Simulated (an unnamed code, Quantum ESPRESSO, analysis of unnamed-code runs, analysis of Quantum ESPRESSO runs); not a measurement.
# Mn on a Ga site in GaAs: charge-transition level against experiment (Quantum ESPRESSO)

How near does this set-up come to the measured charge-transition level? Subject: Mn on a Ga site in GaAs. Set-up: QE: PBE, GBRV 1.5 PBE, 32-site cell, PBE lattice, k: the single point 1/4 1/4 1/4 then 2x2x2 shifted, start relaxed with the unnamed code. The model is a cell of 32 host atoms with 1 Ga taken out and 1 Mn put in. The level is the Fermi energy at which two charge states have equal formation energy, after a correction for the images of the charge. Other potentials or another program check that the number doesn't hang on one set of files.

Measured beforehand: (0/-1) level above the valence-band top, printed as 110 meV: 0.11 eV, by optical absorption (“Ellipsometric study of the Electronic Structure of GaMnAs and LT-GaAs”, 2004, arxiv:cond-mat/0404304).

Main program and level: Quantum ESPRESSO 7.5; Quantum ESPRESSO plane-wave DFT, PBE, GBRV 1.5 PBE potentials; relaxation of all atoms of a defect supercell.

Report form: the programs' logs are mostly left out.

### Step 1. Set-up

The cell holds 32 atoms: 15 Ga, 1 Mn and 16 As. Its edges and angles: a = 9.937 Å, b = 9.937 Å, c = 9.937 Å, α = 109.5°, β = 109.5°, γ = 109.5°. It derives from GaAs (space group F-43m). Nearest the centre at fractional (0.250, 0.500, 0.250): Mn7 at 0.01 Å, As23 at 2.45 Å, As19 at 2.45 Å, As28 at 2.46 Å, As22 at 2.47 Å, Ga8 at 4.01 Å, Ga9 at 4.02 Å, Ga14 at 4.02 Å.

The host's primitive cell comes from a first run (Quantum ESPRESSO plane-wave DFT, PBE, GBRV 1.5 PBE potentials; relaxation of cell and atoms of a defect-free cell): vectors of 4.057, 4.057 and 4.057 Å. That is 23.60 Å³ an atom, 4.5 % over the diffraction cell's volume. The supercell is built on it.

The start below was first relaxed with the unnamed code (plane-wave PAW DFT, PBE; 53 s).

### Step 2. Relaxation, charge 0

Every later number rests on the structure around the defect, so the atoms are relaxed at the host's lattice first.

pw.in reads:

```
&CONTROL
  calculation = 'relax'
  prefix = 'pwscf'
  outdir = './tmp'
  pseudo_dir = './pseudo'
  tprnfor = .true.
  disk_io = 'low'
  nstep = 70
  forc_conv_thr = 0.00078
  etot_conv_thr = 0.0001
/
&SYSTEM
  ibrav = 0
  nat = 32
  ntyp = 3
  ecutwfc = 45
  ecutrho = 360
  nbnd = 196
  occupations = 'smearing'
  smearing = 'fd'
  degauss = 0.00073499
  nspin = 2
  starting_magnetization(1) = 0.0263
  starting_magnetization(2) = 0.0333
  starting_magnetization(3) = 0.1
  tot_magnetization = 4
  nosym = .true.
/
&ELECTRONS
  conv_thr = 3d-08
  electron_maxstep = 100
  mixing_beta = 0.3
/
&IONS
  ion_dynamics = 'bfgs'
/
ATOMIC_SPECIES
Ga    69.7230 ga_pbe_v1.4.uspp.F.UPF
Mn    54.9380 mn_pbe_v1.5.uspp.F.UPF
As    74.9216 as_pbe_v1.uspp.F.UPF
CELL_PARAMETERS angstrom
  -5.7369015769    5.7369015769   -5.7369015769
   5.7369015769    5.7369015769    5.7369015769
   5.7369015769   -5.7369015769   -5.7369015769
ATOMIC_POSITIONS crystal
Ga     0.0045494566    0.0033686111    0.0020753611
Ga    -0.0019518424    0.2472307855    0.7434761967
Ga     0.0030320746    0.5018765523    0.4989421229
Ga    -0.0043516578    0.7518867807    0.2504195205
Ga     0.2500900775   -0.0007517045    0.7503738830
Ga     0.2530074359    0.2519157674    0.4988714379
Mn     0.2500835938    0.4990736922    0.2504967753
Ga     0.2477506162    0.7453428434    0.0004820813
[... 20 atom lines left out ...]
As     0.7554961306    0.0045610115    0.0050787621
As     0.7495783320    0.2482910175    0.7485014301
As     0.7509080442    0.4982139800    0.5000521826
As     0.7452381461    0.7488938866    0.2504769693
K_POINTS crystal
1
0.25 0.25 0.25 1.0
```

Launch:

```bash
$ OMP_NUM_THREADS=1 mpirun -n 8 pw.x -in pw.in > pw.out
```

No atom moved by 0.005 Å in the relaxation.

Neighbours of Mn7 at the end:

```csv
atom,distance (Å)
As22,2.455
As19,2.455
As28,2.456
As23,2.457
Ga3,4.020
Ga6,4.020
Ga14,4.021
Ga1,4.022
Ga11,4.024
Ga9,4.025
Ga16,4.026
Ga8,4.027
```

This step gave:

- total moment: 4.000 μB
- integral of the absolute spin density: 4.610 μB

### Step 3. Single point, charge 0

The relaxed structure is kept, and the final numbers are taken at the final level and k-points.

This step: Quantum ESPRESSO plane-wave DFT, PBE, GBRV 1.5 PBE potentials; single point of a defect supercell.

pw.in reads:

```
&CONTROL
  calculation = 'scf'
  prefix = 'pwscf'
  outdir = './tmp'
  pseudo_dir = './pseudo'
  tprnfor = .true.
  disk_io = 'low'
/
&SYSTEM
  ibrav = 0
  nat = 32
  ntyp = 3
  ecutwfc = 45
  ecutrho = 360
  nbnd = 196
  occupations = 'smearing'
  smearing = 'fd'
  degauss = 0.00073499
  nspin = 2
  starting_magnetization(1) = 0.0263
  starting_magnetization(2) = 0.0333
  starting_magnetization(3) = 0.1
  tot_magnetization = 4
  nosym = .true.
/
&ELECTRONS
  conv_thr = 3d-08
  electron_maxstep = 100
  mixing_beta = 0.3
/
ATOMIC_SPECIES
Ga    69.7230 ga_pbe_v1.4.uspp.F.UPF
Mn    54.9380 mn_pbe_v1.5.uspp.F.UPF
As    74.9216 as_pbe_v1.uspp.F.UPF
CELL_PARAMETERS angstrom
  -5.7369015769    5.7369015769   -5.7369015769
   5.7369015769    5.7369015769    5.7369015769
   5.7369015769   -5.7369015769   -5.7369015769
ATOMIC_POSITIONS crystal
Ga     0.0045494566    0.0033686111    0.0020753611
Ga    -0.0019518424    0.2472307855    0.7434761967
Ga     0.0030320746    0.5018765523    0.4989421229
[... 3 atom lines left out ...]
Mn     0.2500835938    0.4990736922    0.2504967753
Ga     0.2477506162    0.7453428434    0.0004820813
Ga     0.4977049028   -0.0048669892    0.5005964197
[... 1 atom line left out ...]
Ga     0.4961040443    0.4967097262    0.0005608342
[... 2 atom lines left out ...]
Ga     0.7544936174    0.2535630101    0.0018852092
[... 1 atom line left out ...]
Ga     0.7462518810    0.7468911969    0.5005605846
[... 2 atom lines left out ...]
As     0.0058348150    0.5074291823    0.2502658343
[... 2 atom lines left out ...]
As     0.2580201471    0.2547013731    0.2502975617
As     0.2421738620    0.4916139138   -0.0017429301
[... 4 atom lines left out ...]
As     0.4945483278    0.7438181419    0.5026318845
[... 3 atom lines left out ...]
As     0.7452381461    0.7488938866    0.2504769693
K_POINTS automatic
2 2 2 1 1 1
```

pp_potential.in reads:

```
&INPUTPP
  prefix = 'pwscf'
  outdir = './tmp'
  filplot = 'potential.dat'
  plot_num = 11
/
&PLOT
  nfile = 1
  filepp(1) = 'potential.dat'
  iflag = 3
  output_format = 6
  fileout = 'potential.cube'
/
```

Launch:

```bash
$ OMP_NUM_THREADS=1 mpirun -n 8 pw.x -nk 2 -in pw.in > pw.out
$ OMP_NUM_THREADS=1 mpirun -n 8 pp.x -in pp_potential.in > pp_potential.out
```

Numbers from this step:

```
total moment                          : 4.000 μB
integral of the absolute spin density : 4.592 μB
```

### Step 4. Relaxation, charge −1

pw.in reads:

```
&CONTROL
  calculation = 'relax'
  prefix = 'pwscf'
  outdir = './tmp'
  pseudo_dir = './pseudo'
  tprnfor = .true.
  disk_io = 'low'
  nstep = 70
  forc_conv_thr = 0.00078
  etot_conv_thr = 0.0001
/
&SYSTEM
  ibrav = 0
  nat = 32
  ntyp = 3
  ecutwfc = 45
  ecutrho = 360
  nbnd = 197
  occupations = 'smearing'
  smearing = 'fd'
  degauss = 0.00073499
  nspin = 2
  starting_magnetization(1) = 0.0263
  starting_magnetization(2) = 0.0333
  starting_magnetization(3) = 0.1
  tot_magnetization = 5
  tot_charge = -1
  nosym = .true.
/
&ELECTRONS
  conv_thr = 3d-08
  electron_maxstep = 100
  mixing_beta = 0.3
/
&IONS
  ion_dynamics = 'bfgs'
/
ATOMIC_SPECIES
Ga    69.7230 ga_pbe_v1.4.uspp.F.UPF
Mn    54.9380 mn_pbe_v1.5.uspp.F.UPF
As    74.9216 as_pbe_v1.uspp.F.UPF
CELL_PARAMETERS angstrom
  -5.7369015769    5.7369015769   -5.7369015769
   5.7369015769    5.7369015769    5.7369015769
   5.7369015769   -5.7369015769   -5.7369015769
ATOMIC_POSITIONS crystal
Ga     0.0035193343   -0.0004337888    0.0036055527
Ga     0.0036475575    0.2527621245    0.7507004019
[... 1 atom line left out ...]
Ga    -0.0026741821    0.7461075390    0.2505000356
[... 2 atom lines left out ...]
Mn     0.2503125568    0.4992446042    0.2504615556
Ga     0.2503542077    0.7462049182   -0.0023130406
Ga     0.5032688239   -0.0008754492    0.5035061880
[... 1 atom line left out ...]
Ga     0.4969412758    0.4993167397   -0.0026586484
[... 2 atom lines left out ...]
Ga     0.7505904030    0.2528229312    0.0037746330
[... 1 atom line left out ...]
Ga     0.7498296299    0.7523339147    0.5034105537
[... 2 atom lines left out ...]
As     0.0004283649    0.4994300437    0.2505278884
[... 2 atom lines left out ...]
As     0.2502229150    0.2492413333    0.2503083293
As     0.2503284816    0.4994035923    0.0005325844
[... 4 atom lines left out ...]
As     0.5001321806    0.7493861543    0.5004395307
[... 3 atom lines left out ...]
As     0.7482480259    0.7492373115    0.2503928951
K_POINTS crystal
1
0.25 0.25 0.25 1.0
```

Launch:

```bash
$ OMP_NUM_THREADS=1 mpirun -n 8 pw.x -in pw.in > pw.out
```

Hardware: 8 MPI ranks.

Hardly anything moved in the relaxation; the energy changed by under 0.2 meV an atom.

Neighbours of Mn7 at the end:

```csv
atom,distance (Å)
As22,2.483
As19,2.484
As28,2.484
As23,2.484
Ga6,4.052
Ga10,4.053
Ga16,4.053
Ga1,4.054
Ga14,4.055
Ga8,4.055
Ga11,4.055
Ga2,4.055
Ga3,4.055
Ga12,4.055
Ga4,4.056
Ga9,4.056
```

Read from the output:

```
total moment                          : 5.000 μB
integral of the absolute spin density : 5.081 μB
```

### Step 5. Single point, charge −1

This step: Quantum ESPRESSO plane-wave DFT, PBE, GBRV 1.5 PBE potentials; single point of a defect supercell.

pw.in: that of step 4 with these lines changed.

```diff
@@ -1,3 +1,3 @@
 &CONTROL
-  calculation = 'relax'
+  calculation = 'scf'
   prefix = 'pwscf'
@@ -7,5 +7,2 @@
   disk_io = 'low'
-  nstep = 70
-  forc_conv_thr = 0.00078
-  etot_conv_thr = 0.0001
 /
@@ -33,5 +30,2 @@
   mixing_beta = 0.3
-/
-&IONS
-  ion_dynamics = 'bfgs'
 /
@@ -69,4 +63,3 @@
 As     0.7482480259    0.7492373115    0.2503928951
-K_POINTS crystal
-1
-0.25 0.25 0.25 1.0
+K_POINTS automatic
+2 2 2 1 1 1
```

pp_potential.in is that of step 3.

Launch:

```bash
$ OMP_NUM_THREADS=1 mpirun -n 8 pw.x -nk 2 -in pw.in > pw.out
$ OMP_NUM_THREADS=1 mpirun -n 8 pp.x -in pp_potential.in > pp_potential.out
```

Read from the output:

```
total moment                          : 5.000 μB
integral of the absolute spin density : 5.078 μB
```

### Step 6. Charge-transition levels

Analysis of the runs above: levels from Quantum ESPRESSO plane-wave DFT, PBE, GBRV 1.5 PBE potentials energies with an image-charge correction aligned at atomic sites (own code after Kumagai and Oba).

It gives:

```
gap : 0.1998 eV
```

### Step 7. Results

| Item | Value |
| --- | --- |
| static dielectric constant used | 18.8 |
| band gap of the host | 0.20 eV |
| (0/-1) level above the valence-band top | 0.08 eV |

(0/-1) level above the valence-band top: computed 0.08 eV, measured 0.11 eV; 0.03 eV below the measurement. The level is counted in a gap of 0.20 eV, and the correction is screened by a dielectric constant of 18.8 from a linear-response run on the host. Levels hang on the band edges, which semilocal functionals place too close together.

[Logs are printed without paths, hosts, clocks, repeated set-up lines and the standing remarks that a program may print on its own settings, such as how far it seeks lower states.]

[Hosts, paths, dates, database ids (printed as entryN), source tags and the programs' standing remarks are cut or masked in the printed files.]

[For some hosts the program warned that the k-mesh of the response run may be too coarse for force constants and the static dielectric constant; such warnings are not shown here.]
